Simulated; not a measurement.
# Ru_Al (−1) in a 54-atom cell of AlN (F-43m), part 2 of 2

Aim: the structure, spin and electronic states of Ru_Al in AlN (F-43m) with charge −1. The model is a cell of 54 host atoms with 1 Al taken out and 1 Ru put in.

Plane-wave PAW DFT, r2SCAN; relaxation and single points of a defect supercell at fixed charge in a uniform background.

So far: Set-up; Geometry, r2SCAN.

## (2) Geometry, r2SCAN (continued)

Level of this step: plane-wave PAW DFT, r2SCAN; relaxation of all atoms of a defect supercell at fixed charge in a uniform background; PAW set soft_1.

The steps of the relaxation:

```
step  energy less that of the first step (eV)  largest force component (eV/Å)
   1                                   0.0000                          3.5812
   2                                  -2.1211                          1.8572
   3                                  -2.9212                          0.3858
   4                                  -2.9644                          0.2744
   5                                  -2.9903                          0.4028
   6                                  -3.0399                          0.5667
   7                                  -3.3028                          0.5125
   8                                  -3.3186                          0.7130
   9                                  -3.3970                          0.1521
  10                                  -3.4058                          0.0642
  11                                  -3.4068                          0.1059
  12                                  -3.4072                          0.0560
  13                                  -3.4074                          0.0024
  14                                  -3.4074                          0.0021
```

The atoms that moved most (Å, from the sites as typed, ahead of the random displacement, the mean shift of all atoms taken out):

```
atom      dx      dy      dz  length
Ru35  -0.254  -0.255  -0.255   0.441
 N36   0.119   0.119   0.119   0.206
 N18   0.111  -0.075  -0.076   0.154
 N30  -0.075   0.111  -0.076   0.154
 N34  -0.075  -0.075   0.111   0.154
Al29   0.040  -0.070   0.040   0.090
Al17  -0.070   0.040   0.040   0.090
Al33   0.040   0.040  -0.069   0.089
```

The largest force component ends at 0.0021 eV/Å, within the tolerance of 0.02 eV/Å. The energy fell by 3.41 eV, counted from the randomly displaced start.

Neighbours of Ru35 at the end:

```
atom  distance (Å)
 N18         1.948
 N34         1.948
 N30         1.948
 N36         2.539
Al17         2.679
Al29         2.680
Al33         2.680
 Al5         3.150
Al13         3.150
Al21         3.150
Al25         3.150
Al47         3.150
Al51         3.150
```

## (3) Levels and charges at this geometry

Defect states can disperse in a cell of this size, so the energy is taken again at a 2×2×2 shifted mesh, on the relaxed structure. This run also reports how far each state near the gap is spread.

The sampling is now a 2×2×2 shifted mesh.

Contents of qm1.point/input.yaml:

```yaml
crystal:
  checkpoint: "../qm1.relax.run"
  host: checkpoint
total_charge: -1
basis:
  ecutwfc: 500
  xc_grid: 2
hamiltonian:
  xc: r2scan
  pseudopotentials: { kind: paw, paw: { folder: soft_1 } }
kpoints:
  mp_grid: { grid: [2, 2, 2], shift: [0.5, 0.5, 0.5] }
scf:
  occupations: { method: fermi_dirac, width: 0.01 }
  max_iter: 100
output:
  forces: true
  eigenvalues: true
  charged_corrections:
    epsilon: 4.64
    static_epsilon: 8.51
    defect_position: [0.333333, 0.666667, 0.666667]
  eigenstates: { localisation: true }
  populations: true
  band_densities: [{ bands: [v1, v1] }, { bands: [c1, c1] }]
  write_density: true
  write_potential: true
  volumetric_format: npy
checkpoint:
  read: "../qm1.relax.run"
  write: "../qm1.point.run"
  compress: false
  write_wavefunctions: false
  write_every: 100000
```

Run with:

```
$ dft run input.yaml --threads 4 --pin off --max-ram 7536MiB --backend cpu --events-out ev --progress --plain --runs-dir out
```

Numbers of over 12 decimals in the logs are rounded to 6 here.

The program printed:

```text
[...]
crystal.checkpoint: the structure is that of <dir>, a `relax` run, at its step 14: its result, under r2scan at a charge of -1 e; 54 atoms read, 0 with a starting moment; crystal.structure_sha256 for this input is
[...]
Crystal: 54 atoms, lattice volume = 563.102 Å³
Basis set: ecut = 500 eV, 14331 PW (Γ), exchange–correlation on 144×144×144 points (8 copies of the dense FFT grid, shifted against one another)
Bands: 169, of which v1, the nominal top of the filled ones, is band 115 counted from 1 (114 counted from 0)
Symmetry: 1 space group operations
[...]
k-points: 4 of 8 (time reversal used)
[...]
SCF iter   8: F=-30400.977168 eV  HF=-30400.977168 eV  |F-HF|=9.28e-9  |Δ(HF+E_count)|=   1.81e-8  Δρ=1.90e-6  dr2=2.02e-8  dr2_τ=3.50e-9  ethr=4.35e-11  ⟨swp⟩=15.5  Hψ=5199  notcnv=0
SCF 1 converged in 8 iterations: F = -30400.977168 eV  dr2 = 2.02e-8
[...]
SCF converged after 8 iterations
Free energy (F): -30400.977168 eV
[...]
Internal energy: -30400.977168 eV  (E = F + TS)
E sigma→0 (E₀):  -30400.977168 eV
Fermi energy:    9.942222 eV
[...]
--- Forces (eV/Å), atoms counted from 1 ---
  atom   1  Al     0.03848832     0.03621463     0.03614145
  atom   2  N     -0.04203034    -0.02132131    -0.02059585
  [... 14 atoms left out ...]
  atom  17  Al     0.05292711     0.01332144     0.01417608
  atom  18  N     -0.15308599     0.03414685     0.03405857
  [... 4 atoms left out ...]
  atom  23  Al     0.04163004    -0.01827285     0.04276612
  [... 5 atoms left out ...]
  atom  29  Al     0.01345250     0.05238686     0.01349048
  atom  30  N      0.03380791    -0.15330552     0.03476623
  atom  31  Al     0.04188809     0.04265318    -0.01763297
  [... 1 atom left out ...]
  atom  33  Al     0.01351628     0.01299881     0.05250894
  atom  34  N      0.03373429     0.03470848    -0.15225718
  atom  35  Ru     0.02395672     0.02640760     0.02594729
  atom  36  N     -0.12168757    -0.12119794    -0.12143164
  [... 18 atoms left out ...]
  max |Σ_I F_I| component: 3.27e-2 eV/Å
--- Charged-cell corrections in eV (Makov–Payne, q = -1.000 e, ε = 4.640 of the electrons, 8.510 with the ions) ---
[...]
E_corr1          = +0.542727  (monopole, q²α_M/2εL)
  F Makov-Payne    = n/a  (the rows are of the electrons' constant alone; dft place-levels tells what screens the charge)
[...]
--- Band table (eV) ---
[...]
[... further k-points left out ...]
--- Löwdin populations: 54 sites ---
  site symbol       q [e]
     0     Al      1.8951
     1      N      6.0568
  [... 14 atoms left out ...]
    16     Al      1.9664
    17      N      5.9074
  [... 4 atoms left out ...]
    22     Al      1.9162
  [... 5 atoms left out ...]
    28     Al      1.9664
    29      N      5.9075
    30     Al      1.9162
  [... 1 atom left out ...]
    32     Al      1.9663
    33      N      5.9075
    34     Ru     15.3111
    35      N      6.0990
  [... 18 atoms left out ...]
  spilling = 0.008064 (of n_electrons = 230.000000)
--- Band densities, each state counted as filled ---
  window                                       electrons  max residual (eV)  cut levels
  bands: [v1, v1]                               2.000000             3.1e-9           0
  bands: [c1, c1]                               2.000000             1.4e-4           1
```

Wall time 51 s (4 threads of Arm Neoverse V1, shared host); peak memory 2.6 GiB; 3.3 min of CPU time.

Under r2SCAN at a 2×2×2 shifted mesh the largest force component on this structure is 0.15 eV/Å, so it isn't at rest in these settings.

From eigenstates.tsv, first k-point; energies on the run's zero. The participation number counts the atoms that a state is spread over, of 54; bands count from 0.

```
spin  band  energy (eV)  occupation  participation  largest share on  share
both   109        7.039        2.00           16.0               N32   0.13
both   110        7.039        2.00           16.0               N54   0.13
both   111        7.043        2.00            5.1               N36   0.38
both   112        9.144        2.00            2.3              Ru35   0.65
both   113        9.144        2.00            2.3              Ru35   0.65
both   114        9.670        2.00            5.0              Ru35   0.39
both   115       10.557        0.00            3.9              Ru35   0.47
both   116       10.557        0.00            3.9              Ru35   0.47
both   117       12.111        0.00           45.5               Al9   0.04
both   118       12.338        0.00           46.7               Al9   0.04
both   119       12.338        0.00           46.7               Al9   0.04
```

Under r2SCAN at the first k-point of a 2×2×2 shifted mesh, the highest filled state is spread over 5 of 54 atoms, and the lowest empty one, 0.89 eV above it, is spread over 4 of 54 atoms.

Valence electrons by atom (Löwdin), nearest atoms first, with the excess over far atoms of the same element, which can also hold differences between inequivalent host sites (the log counts sites from 0):

```
atom  distance from the centre (Å)  electrons  excess
Ru35                          0.43     15.311       -
 N18                          2.03      5.907  -0.150
 N30                          2.04      5.908  -0.150
 N34                          2.05      5.907  -0.150
 N36                          2.11      6.099   0.042
Al17                          3.02      1.966   0.068
Al29                          3.02      1.966   0.068
Al33                          3.03      1.966   0.068
```

Smooth density of the highest filled band in the ac plane at fractional y = 0.667, through the centre, with atoms of Al and Ru within 0.45 Å of it.

Values in Å⁻³, 13 rows by 16 columns, each cell a mean:
```
0.00 0.00 0.00 0.00 0.00 0.00 0.00 0.00 0.00 0.00 0.00 0.00 0.00 0.00 0.00 0.00
0.00 0.00 0.00 0.00 0.00 0.01 0.01 0.01 0.01 0.00 0.00 0.00 0.00 0.00 0.00 0.00
0.01 0.00 0.00 0.00 0.01 0.01 0.04 0.03 0.01 0.01 0.00 0.00 0.00 0.00 0.00 0.00
0.00 0.00 0.01 0.04 0.10 0.25 0.04 0.04 0.02 0.00 0.00 0.00 0.00 0.00 0.00 0.00
0.00 0.02 0.06 0.10 0.21 0.47 0.17 0.01 0.01 0.00 0.00 0.00 0.00 0.00 0.00 0.00
0.00 0.01 0.04 0.13 0.19 0.11 0.06 0.00 0.00 0.00 0.00 0.00 0.00 0.00 0.00 0.00
0.00 0.01 0.01 0.03 0.08 0.05 0.01 0.00 0.00 0.00 0.00 0.00 0.00 0.00 0.00 0.00
0.00 0.00 0.01 0.00 0.01 0.01 0.00 0.00 0.00 0.00 0.00 0.00 0.00 0.00 0.00 0.00
0.00 0.00 0.00 0.00 0.00 0.00 0.00 0.01 0.00 0.00 0.00 0.00 0.00 0.00 0.00 0.00
0.00 0.00 0.00 0.00 0.00 0.00 0.00 0.00 0.00 0.00 0.00 0.00 0.00 0.00 0.00 0.00
0.00 0.00 0.00 0.00 0.00 0.00 0.00 0.00 0.00 0.00 0.00 0.00 0.00 0.00 0.00 0.00
0.00 0.00 0.00 0.00 0.00 0.00 0.00 0.00 0.00 0.00 0.00 0.00 0.00 0.00 0.00 0.00
0.00 0.00 0.00 0.00 0.00 0.00 0.00 0.00 0.00 0.00 0.00 0.00 0.00 0.00 0.00 0.00
```
Columns run along a (9.3 Å), rows up along c (9.3 Å). Atoms in or near the plane, at fractional coordinates: Al at (0.00, 0.00), Al at (0.00, 0.33), Al at (0.01, 0.66), Al at (0.34, 0.00), Al at (0.33, 0.34), Ru at (0.32, 0.65), Al at (0.67, 0.00), Al at (0.67, 0.33), Al at (0.67, 0.67).

Smooth density of the lowest empty band in the ac plane at fractional y = 0.667, through the centre, with atoms of Al and Ru within 0.45 Å of it.

Values in Å⁻³, 13 rows by 16 columns, each cell a mean:
```
0.01 0.00 0.00 0.00 0.00 0.00 0.00 0.00 0.00 0.00 0.00 0.00 0.00 0.00 0.00 0.01
0.02 0.01 0.01 0.01 0.01 0.00 0.00 0.00 0.00 0.00 0.00 0.00 0.00 0.00 0.00 0.01
0.01 0.02 0.02 0.04 0.03 0.01 0.00 0.00 0.00 0.00 0.00 0.00 0.00 0.00 0.00 0.00
0.00 0.01 0.01 0.15 0.25 0.01 0.00 0.00 0.00 0.00 0.00 0.00 0.00 0.00 0.00 0.00
0.00 0.00 0.00 0.07 0.35 0.26 0.05 0.01 0.00 0.00 0.00 0.00 0.00 0.00 0.00 0.00
0.00 0.00 0.00 0.00 0.02 0.31 0.23 0.04 0.01 0.00 0.00 0.00 0.00 0.00 0.00 0.00
0.00 0.00 0.00 0.00 0.00 0.01 0.02 0.02 0.01 0.01 0.00 0.00 0.00 0.00 0.00 0.00
0.00 0.00 0.00 0.00 0.00 0.00 0.01 0.02 0.02 0.01 0.00 0.00 0.00 0.00 0.00 0.00
0.00 0.00 0.00 0.00 0.00 0.00 0.00 0.01 0.02 0.01 0.00 0.00 0.00 0.00 0.00 0.00
0.00 0.00 0.00 0.00 0.00 0.00 0.00 0.00 0.01 0.01 0.00 0.00 0.00 0.00 0.00 0.00
0.00 0.00 0.00 0.00 0.00 0.00 0.00 0.00 0.00 0.00 0.00 0.00 0.00 0.00 0.00 0.00
0.00 0.00 0.00 0.00 0.00 0.00 0.00 0.00 0.00 0.00 0.00 0.00 0.00 0.00 0.00 0.00
0.00 0.00 0.00 0.00 0.00 0.00 0.00 0.00 0.00 0.00 0.00 0.00 0.00 0.00 0.00 0.00
```
Columns run along a (9.3 Å), rows up along c (9.3 Å). Atoms in or near the plane, at fractional coordinates: Al at (0.00, 0.00), Al at (0.00, 0.33), Al at (0.01, 0.66), Al at (0.34, 0.00), Al at (0.33, 0.34), Ru at (0.32, 0.65), Al at (0.67, 0.00), Al at (0.67, 0.33), Al at (0.67, 0.67).

Valence density in the ac plane at fractional y = 0.667, through the centre, with atoms of Al and Ru within 0.45 Å of it. It is the smooth field of the valence electrons, not physical close to the nuclei.

Ten steps, logarithmic in the rise over the least value, from '_' (0 e/Å³) to '@' (11 e/Å³), each cell a mean:
```
____............______..........________..........__
........______..............____............____....
::----::..______..::----::..____..::----::..______..
--====--::..____..::======::......::--====--..__....
--==++==--::::....::--======::....::--++++==--::....
::========--====--::::======--::..::--==++++==--....
..::--====++######==::::------::____::--======--::__
__..::----++%%@@@@##==::::::::::______::::----::..__
____..::::==##@@@@@@**--........________..........__
........::--++%%@@%%##==..______............____....
::--::::::::--++****++--::..____..::----::..______..
--====--::::::::--======--..____..::--====--..____..
--==++==--::..::::--======--::....::--++++==--......
::==++++==--::....::====++==--....::--==++++==::....
..--======--::____..--======--::____::--======--..__
__..::------::______..--------::______::------::..__
____............______..::::......______..........__
........______....::::....____..............____....
::----::..____..::------::..____..::----::..______..
--====--::..__..::--====--::..__..::--====--....__..
--==++++==::....::--==++++--::....::--++++==--::....
::==++++==--::....--==++++==--....::--==++++==::....
..::======--::..__..--======--::____::--======--..__
__..::----::::..____..::----::::______::::----::..__
```
Columns run along a (9.3 Å), rows up along c (9.3 Å). Atoms in or near the plane, at fractional coordinates: Al at (0.00, 0.00), Al at (0.00, 0.33), Al at (0.01, 0.66), Al at (0.34, 0.00), Al at (0.33, 0.34), Ru at (0.32, 0.65), Al at (0.67, 0.00), Al at (0.67, 0.33), Al at (0.67, 0.67).

From the caveats of place-levels on the r2SCAN run of this state at a 2×2×2 shifted mesh, each cut to its opening words:

- charge −1: its alignment with the host at atomic sites is doubtful: the mean over the far sites moves by +0.1734 eV from their farther parts to their nearer, more than [...]

## (4) What came out

| Property | Result |
| --- | --- |
| charge | −1 |
| total moment | none, the run has no spin polarisation |
| energy over the lowest state of this charge, uncorrected | 0.45 eV |
| energy gained in the first finished relaxation of this state as set up | 3.41 eV, from the randomly displaced start |
| largest displacement from the ideal sites | 0.44 Å |
| neighbours of Ru35 | N 1.95, N 1.95, N 1.95, N 2.54, Al 2.68, Al 2.68, Al 2.68 Å |
| correction by place-levels, image charge and alignment (r2SCAN) | -0.11 eV |
| move of Ru35 off its site | 0.44 Å |
| highest filled state at the first k-point | spread over 5 of 54 atoms |
| lowest empty state at the first k-point | 0.89 eV above it, spread over 4 of 54 atoms |

What this shows: At charge −1 the cell relaxes by 3.41 eV from its start (a figure that depends in part on that start) in its first finished relaxation; after the last one (r2SCAN) atoms stand up to 0.44 Å from the ideal sites; at the first k-point the highest filled state is spread over 5 of 54 atoms and the lowest empty one lies 0.89 eV above it. place-levels (r2SCAN) holds charge −1 at 4 μB (lowest), 2 μB (0.14 eV over the lowest) and 0 μB (0.45 eV over the lowest), and puts (0/−1) at 3.01 eV above the valence top, with a gap of 3.92 eV. Another run of this charge, with another spin or start, lies 0.45 eV lower under r2SCAN at a 2×2×2 shifted mesh, so this is not the ground state. The energy fell by 3.407 eV from the randomly displaced start; against the sites as typed, Ru35 ends farthest off, by 0.44 Å, once the mean shift is taken out. Keep in mind: r2SCAN makes the gap too small and tends to spread out bound carriers; spin–orbit coupling, which can matter with heavy atoms, is left out; force components of up to 0.15 eV/Å remain in a run at the final settings.

[Logs are printed without paths, hosts, clocks, repeated set-up lines and the standing remarks that a program may print on its own settings, such as how far it seeks lower states.]

[Hosts, paths, dates, database ids (printed as entryN), source tags and the programs' standing remarks are cut or masked in the printed files.]

[A defect's name tells the site on which it was built; relaxed atoms can leave that site.]

[For some hosts the program warned that the k-mesh of the response run may be too coarse for force constants and the static dielectric constant; such warnings are not shown here.]
